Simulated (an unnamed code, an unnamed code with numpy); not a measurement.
# Band extrema and thermoelectric coefficients of AlN, part 2 of 2

Aim: where do the bands of AlN have their extrema, how heavy are electrons and holes, and what Seebeck coefficient follows?

unnamed code; DFT LDA, scalar-relativistic, plane waves, norm-conserving pseudopotentials.

So far, gap on the ground-state mesh (eV): step 2 (a first look on a coarse mesh) 4.30; step 3 (rough relaxation) 4.77; step 6 (bands over the whole zone) 4.77. The relaxed cell has a = 4.004 Å (conventional setting).

### Step 7. Curvature at the band edges

The curvature is taken from levels at small steps around each extremum, in 13 directions and at two step lengths.

The input, input.yaml:

```yaml
crystal:
  lattice:
    - [0.0, 2.0018562006, 2.0018562006]
    - [2.0018562006, 0.0, 2.0018562006]
    - [2.0018562006, 2.0018562006, 0.0]
  atoms:
    - { symbol: Al, position: [0.5, 0.5, 0.5] }
    - { symbol: "N", position: [0.0, 0.0, 0.0] }
kpoints:
  mp_grid: { grid: [10, 10, 10] }
hamiltonian:
  xc: lda
  pseudopotentials: { kind: nc }
scf:
  occupations: { method: gaussian, width: 0.01 }
  n_extra_bands: 8
output:
  eigenvalues: true
  eigenstates:
    kpoints:
      - [0.0, -0.5, -0.5]
      - [0.0, -0.497451158, -0.497451158]
      - [0.002548842, -0.5, -0.497451158]
      - [0.002548842, -0.497451158, -0.5]
      - [0.001802304, -0.498197696, -0.496395392]
      - [-0.001802304, -0.498197696, -0.5]
      - [0.001802304, -0.496395392, -0.498197696]
      - [-0.001802304, -0.5, -0.498197696]
      [... 98 more points cut here ...]
checkpoint:
  read: start.run
  write: ck
  compress: false
  write_wavefunctions: false
  write_every: 100000
```

Command:

```bash
> dft run input.yaml --threads 4 --pin off --max-ram 9216MiB --backend cpu --events-out ev --progress --plain --runs-dir out
```

What it wrote:

```text
[...]
Crystal: 2 atoms, lattice volume = 16.045 Å³
Basis set: ecut = 1142.878222 eV, 1411 PW (Γ)
Bands: 12, of which v1, the nominal top of the filled ones, is band 4 counted from 1 (3 counted from 0)
Symmetry: 48 space group operations
[...]
k-points: 47 of 1000
[...]
SCF iter   2: F=-349.300942 eV  HF=-349.300942 eV  |F-HF|=1.65e-12  |Δ(HF+E_count)|=   3.68e-9  Δρ=1.43e-7  dr2=2.23e-12  ethr=1.00e-12  ⟨swp⟩=5.4  Hψ=1820  notcnv=0
SCF 1 converged in 2 iterations: F = -349.300942 eV  dr2 = 2.23e-12
[...]
SCF converged after 2 iterations
Free energy (F): -349.300942 eV
[...]
Internal energy: -349.300942 eV  (E = F + TS)
E sigma→0 (E₀):  -349.300942 eV
Fermi energy:    13.705377 eV
[...]
--- Band table (eV; the first three rows and the last of 47) ---
  k-point 0: bands = [-6.3395, 11.3217, 11.3217, 11.3217, 17.5275, 23.5209, 23.5209, 23.5209, ... 4 higher]
  k-point 1: bands = [-6.1266, 10.3183, 11.1930, 11.1930, 18.1061, 22.6255, 23.8307, 23.8307, ... 4 higher]
  k-point 2: bands = [-5.5053, 8.1522, 10.8811, 10.8811, 18.6288, 22.2073, 24.0438, 24.0438, ... 4 higher]
  k-point 46: bands = [-1.6602, 4.8351, 6.1373, 7.4023, 19.0743, 20.6544, 23.4205, 24.3822, ... 4 higher]
```

Elapsed: 1.3 s, on 4 threads of Arm Neoverse V1, shared host; peak memory 0.27 GiB; 4.5 s of CPU time.

This step gave:

```yaml
gap: 4.767 eV
least_direct_gap_at_the_extrema: 6.206 eV
```

Principal masses from central differences at 0.008 and 0.03 1/Å; none where several bands meet, where no mass tensor could be fitted or where the gap at the point is too small for a parabola. Band extrema:

```
      band  point  k1    k2    k3  valleys in the zone  degeneracy  E - E_VBM (eV)  direct gap there (eV)  m1 (m_e)  m2 (m_e)  m3 (m_e)  DOS mass of one valley (m_e)  conductivity mass (m_e)  non-parabolicity (1/eV)
conduction      X   0  -0.5  -0.5                    3           1           4.767                  7.652     0.343     0.343      0.59                         0.411                    0.399                        -
   valence      Γ   0     0     0                    1           3               0                  6.206         -         -         -                             -                        -                        -
```

Cartesian directions of the cell. Directional masses, by row:

```
      band  point  branch from the edge  offset from the edge (eV)  m along 100 (m_e)  m along 010 (m_e)  m along 001 (m_e)  m along 110 (m_e)  m along 101 (m_e)  m along 011 (m_e)  m along 111 (m_e)
conduction      X                     1                          0               0.59              0.343              0.343              0.434              0.434              0.343              0.399
   valence      Γ                     1                          0              0.903              0.903              0.903               5.84               5.84               5.84               2.07
   valence      Γ                     2                          0              0.903              0.903              0.903              0.902              0.902              0.902               2.07
   valence      Γ                     3                          0              0.359              0.359              0.359              0.268              0.268              0.268              0.248
```

The band alignment (eV, zero at the valence-band maximum):

```
              energy (eV)
conduction X         4.77
   valence Γ         0.00
   valence Γ         0.00
   valence Γ         0.00
```

The refined gap is 4.767 eV, within a few meV of the value on the ground-state mesh. The valence top is threefold here, which spin–orbit coupling would split.

### Step 8. Boltzmann transport at constant relaxation time

Boltzmann transport with one relaxation time: doping only moves the chemical potential, and τ drops out of the Seebeck and Hall coefficients.

This step: DFT LDA, scalar-relativistic, plane waves, norm-conserving pseudopotentials (unnamed code with numpy post-processing).

This step gave:

```
hole density-of-states mass at 300 K     : 3.05 m_e, all valleys
electron density-of-states mass at 300 K : 0.855 m_e, all valleys; rough where light
gap used                                 : 4.767 eV
```

Rigid bands, constant relaxation time; rows that the mesh does not resolve are left out; x, y and z agree. Transport, by row, the first 40 of 48 rows:

```
T (K)  doping (cm^-3, + holes)  mu - E_VBM (eV)  S x (uV/K)  sigma/tau x (1/(Ω m s))  kappa_e/tau x (W/(m K s))  S² sigma/tau x (W/(m K² s))  R_H, B along z (cm³/C)  Lorenz number (1e-8 V²/K²)  conductivity mass (m_e)  minority/majority carriers  mean S with tau ~ 1/DOS (uV/K)
  300                 -1.00e21            5.111       -34.9                  5.40e19                    3.93e14                      6.58e10                -0.00479                        2.43                    0.522                    1.90e-87                           -15.1
  300                 -3.00e20            4.934       -66.1                  1.75e19                    1.21e14                      7.64e10                 -0.0184                         2.3                    0.484                    5.80e-84                           -38.6
  300                 -1.00e20            4.846      -117.4                  6.10e18                    3.94e13                      8.41e10                 -0.0583                        2.15                    0.462                    5.10e-82                           -76.9
  300                 -3.00e19             4.79      -196.5                  1.90e18                    1.15e13                      7.34e10                  -0.198                        2.01                    0.444                    1.50e-80                          -145.7
  300                 -1.00e19            4.754      -282.2                  6.45e17                    3.77e12                      5.14e10                  -0.599                        1.95                    0.437                    1.80e-79                            -227
  300                 -3.00e18             4.72      -382.6                  1.95e17                    1.12e12                      2.85e10                      -2                        1.92                    0.434                    2.30e-78                          -325.6
  300                 -1.00e18            4.691      -476.3                  6.51e16                    3.73e11                      1.48e10                   -6.01                        1.91                    0.433                    2.10e-77                          -418.7
  300                 -1.00e17            4.631      -674.2                  6.52e15                    3.73e10                       2.96e9                   -60.1                        1.91                    0.432                    2.20e-75                          -616.5
  300                  1.00e17           0.1861         853                  2.90e15                    1.52e10                       2.11e9                    58.2                        1.74                     0.97                    2.20e-75                           803.4
  300                  1.00e18           0.1265       654.6                  2.90e16                    1.52e11                      1.24e10                    5.82                        1.74                     0.97                    2.20e-77                           605.1
  300                  3.00e18            0.098         560                  8.72e16                    4.55e11                      2.73e10                    1.94                        1.74                     0.97                    2.40e-78                           510.8
  300                  1.00e19           0.0665       456.5                  2.91e17                    1.52e12                      6.06e10                   0.581                        1.74                    0.969                    2.10e-79                           408.1
  300                  3.00e19           0.0369       362.5                  8.74e17                    4.58e12                      1.15e11                   0.193                        1.75                    0.967                    2.20e-80                           316.3
  300                  1.00e20           0.0018       260.8                  2.93e18                    1.55e13                      1.99e11                  0.0569                        1.76                    0.961                    1.70e-81                             221
  300                  3.00e20          -0.0376       171.2                  8.86e18                    4.91e13                      2.60e11                  0.0185                        1.85                    0.954                    1.30e-82                           141.3
  300                  1.00e21          -0.1067        88.3                  2.90e19                    1.87e14                      2.26e11                 0.00533                        2.15                    0.973                    2.60e-84                              64
  600                 -1.00e21            5.101         -72                  5.40e19                    7.92e14                      2.80e11                -0.00479                        2.44                    0.522                    5.70e-44                           -32.6
  600                 -3.00e20            4.918      -123.3                  1.72e19                    2.26e14                      2.61e11                 -0.0179                        2.19                    0.492                    6.60e-42                           -78.5
  600                 -1.00e20            4.817      -195.1                  5.92e18                    7.31e13                      2.26e11                 -0.0562                        2.06                    0.476                    1.40e-40                            -142
  600                 -3.00e19            4.738      -288.6                  1.81e18                    2.16e13                      1.51e11                  -0.191                        1.99                    0.467                    2.20e-39                          -230.7
  600                 -1.00e19            4.676        -380                  6.07e17                    7.16e12                      8.77e10                  -0.575                        1.97                    0.464                    2.20e-38                          -320.4
  600                 -3.00e18            4.612      -482.6                  1.83e17                    2.14e12                      4.25e10                   -1.92                        1.96                    0.463                    2.50e-37                          -422.3
  600                 -1.00e18            4.554      -576.9                  6.09e16                    7.14e11                      2.03e10                   -5.77                        1.95                    0.463                    2.30e-36                          -516.4
  600                 -1.00e17            4.435      -775.2                  6.09e15                    7.14e10                       3.66e9                   -57.7                        1.95                    0.462                    2.30e-34                          -714.6
  600                  1.00e17           0.4297       933.1                  2.89e15                    3.04e10                       2.52e9                    54.4                        1.75                    0.975                    2.30e-34                           892.8
  600                  1.00e18           0.3106       734.7                  2.89e16                    3.04e11                      1.56e10                    5.44                        1.75                    0.975                    2.30e-36                           694.4
  600                  3.00e18           0.2537         640                  8.67e16                    9.12e11                      3.55e10                    1.81                        1.75                    0.975                    2.50e-37                           599.8
  600                  1.00e19           0.1911       536.4                  2.89e17                    3.04e12                      8.31e10                   0.543                        1.75                    0.975                    2.30e-38                           496.3
  600                  3.00e19           0.1335       441.9                  8.67e17                    9.15e12                      1.69e11                   0.181                        1.76                    0.975                    2.50e-39                           402.2
  600                  1.00e20           0.0683       339.1                  2.89e18                    3.08e13                      3.32e11                  0.0541                        1.78                    0.976                    2.10e-40                           300.2
  600                  3.00e20           0.0032         247                  8.64e18                    9.47e13                      5.27e11                  0.0179                        1.83                    0.978                    2.00e-41                           210.1
  600                  1.00e21          -0.0879       153.3                  2.84e19                    3.36e14                      6.68e11                 0.00524                        1.97                    0.991                    1.00e-42                           119.9
  900                 -1.00e21            5.085      -108.2                  5.42e19                    1.19e15                      6.35e11                 -0.0048                        2.45                     0.52                    2.50e-29                           -54.4
  900                 -3.00e20            4.891      -171.9                  1.69e19                    3.42e14                      5.00e11                 -0.0174                        2.24                      0.5                    1.00e-27                            -114
  900                 -1.00e20            4.771      -251.4                  5.76e18                    1.11e14                      3.64e11                 -0.0541                        2.14                    0.489                    1.50e-26                          -189.4
  900                 -3.00e19            4.664      -349.1                  1.75e18                    3.29e13                      2.13e11                  -0.183                        2.09                    0.484                    1.90e-25                          -284.9
  900                 -1.00e19            4.575      -441.9                  5.84e17                    1.09e13                      1.14e11                  -0.551                        2.08                    0.482                    1.80e-24                          -376.9
  900                 -3.00e18             4.48        -545                  1.76e17                    3.27e12                      5.22e10                   -1.84                        2.07                    0.481                    2.10e-23                          -479.7
  900                 -1.00e18            4.394      -639.5                  5.86e16                    1.09e12                      2.39e10                   -5.52                        2.07                    0.481                    1.90e-22                          -574.1
  900                 -1.00e17            4.216      -837.9                  5.86e15                    1.09e11                       4.11e9                   -55.2                        2.07                    0.481                    1.90e-20                          -772.4
```

Mean of the diagonal. The Seebeck coefficient by p-type doping:

```
p-type doping (cm^-3)  300 K (μV/K)  600 K (μV/K)  900 K (μV/K)
               1.0e17           853           933           983
               1.0e18           655           735           785
               3.0e18           560           640           690
               1.0e19           456           536           586
               3.0e19           362           442           492
               1.0e20           261           339           389
               3.0e20           171           247           296
               1.0e21          88.3           153           198
```

The density of states by energy, zero at the valence-band maximum; read off at these points:

```
energy (eV)  density of states (states/eV/cell)
     -1.500                                1.15
     -1.250                                1.21
     -1.180                                1.22
     -1.000                               0.872
     -0.750                               0.630
     -0.500                                 0.5
     -0.250                               0.312
      0.000                              0.0375
      0.250                                   0
      0.500                                   0
      0.750                                   0
      1.000                                   0
      1.250                                   0
      1.500                                   0
      1.750                                   0
      2.000                                   0
      2.250                                   0
      2.500                                   0
      2.750                                   0
      3.000                                   0
      3.250                                   0
      3.500                                   0
      3.750                                   0
      4.000                                   0
      4.250                                   0
      4.500                                   0
      4.750                             0.00200
      5.000                              0.0560
      5.250                               0.117
      5.500                               0.185
      5.750                               0.236
      6.000                               0.289
      6.250                               0.356
```

Settings: bands on 22×22×22 points, 2036 star functions (5 a point), sums on 120×120×120; no shift of the gap.

The thermal density-of-states mass of electrons, 0.85 mₑ, agrees with 0.85 mₑ from the curvature and the valley count.

### Step 9. Summary of results

- gap: 4.767 eV, indirect
- valence-band maximum: Γ
- conduction-band minimum: X
- electron masses (mₑ): 0.343, 0.343, 0.59
- electron valleys: 3
- hole masses along [100], from the top branch down (mₑ): 0.903, 0.903, 0.359
- hole masses along [111], from the top branch down (mₑ): 2.07, 2.07, 0.248
- Seebeck coefficient at 300 K, n-type 1e19 cm⁻³ (x, y, z): -282, -282, -282 µV/K
- Seebeck coefficient at 300 K, p-type 1e19 cm⁻³ (x, y, z): 456, 456, 456 µV/K

**Reading.** AlN has an indirect gap of 4.77 eV at this level, from Γ to X, with conductivity masses of 0.40 mₑ (from the curvature) for electrons and 0.97 mₑ (thermal average) for holes. The conduction valley is anisotropic: its heaviest mass is 1.7 times its lightest. The valence top is 3-fold degenerate, so holes have several branches whose masses depend on direction. At 1e20 cm⁻³ and 300 K the power factor over τ is larger for holes, by a factor of 2.4; equal relaxation times are assumed, which favours heavy bands. Between 1e17 and 1e18 cm⁻³ the Seebeck coefficient of holes falls by 198 µV/K, the (k/e) ln 10 = 198 µV/K a decade of a non-degenerate gas. Semilocal functionals usually give gaps that are too small, and light masses that are too light along with them. Without spin–orbit coupling the valence top is threefold; the coupling would split off one band and change the heavy-hole masses.

[Launcher and loader lines and one remark on files are left out of these logs.]

[Logs are printed without paths, hosts, clocks, repeated set-up lines and the standing remarks that a program may print on its own settings, such as how far it seeks lower states.]

[Hosts, paths, dates, database ids (printed as entryN), source tags and the programs' standing remarks are cut or masked in the printed files.]
